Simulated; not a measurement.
Computed results, one entry a study. Some values are withheld and marked by numbers in brackets.

### Bands by layer and vacuum level of monolayer T-SnS2, strain -2 %

The cell holds 3 atoms: 2 S and 1 Sn. Cell: a = 3.566 Å, b = 3.566 Å, c = 17.934 Å, α = 90.0°, β = 90.0°, γ = 120.0°. It derives from SnS2. How the cell was made: sheets cut from a layered crystal; 1 sheet; biaxial strain (%): -2.; then relaxed. Regions: L1, 1 atom (1 S); L2, 1 atom (1 Sn); L3, 1 atom (1 S). Vacuum lies along c.

```
method                        : DFT, PBEsol, plane-wave PAW, scalar-relativistic; PAW set soft_1
program                       : unnamed code
settings of one run           : cutoff 420 eV, 12×12×1 k-mesh, Fermi-Dirac occupations, smearing width 0.02 eV, photon energies (21.2, 40.8, 600, 1486.7, 8047.8) eV, gaussian fwhm 0.45 eV, lorentzian fwhm at zero 0.1 eV, lorentzian slope 0.08 eV per eV, sample temperature 300 K, light unpolarised, analyser angle 45 deg from the beam (unpolarised) or the polarisation (linear), emission gaussian fwhm 0.2 eV, emission angle 45 deg from the normal, DOS method Gaussian, spectral half width 0.1 eV, supercell matrix ([1, 0, 0], [0, 1, 0], [0, 0, 1]), primitive lattice ([3.56622, 0.0, 0.0], [-1.78311, 3.088437, 0.0], [0.0, 0.0, 17.934]) Å, paw, PAW set soft 1
cost                          : 2 runs, 7.1 s in all on 4 threads of Intel Xeon at 2.70GHz, shared host (the runs of this entry)
notes                         : Spin–orbit coupling is left out, which matters for the heavy atoms here. The affinity uses the Kohn–Sham gap, which is too small, so the true affinity is lower and the true ionisation potential usually higher.
ionisation potential          : [1]
electron affinity (Kohn–Sham) : 5.10 eV
```

Fill in the bracketed values.

[1] ionisation potential (SnS2): 6.57 eV. The valence top of monolayer T-SnS2, strain -2 % lies 6.57 eV below the vacuum and the lowest empty level 5.10 eV.

[Logs are printed without paths, hosts, clocks, repeated set-up lines and the standing remarks that a program may print on its own settings, such as how far it seeks lower states.]

[Hosts, paths, dates, database ids (printed as entryN), source tags and the programs' standing remarks are cut or masked in the printed files.]

[Maps of the electrostatic potential energy from the program leave out the sawtooth potential of an applied field or a dipole correction, so their vacuum need not be flat; work functions include it.]
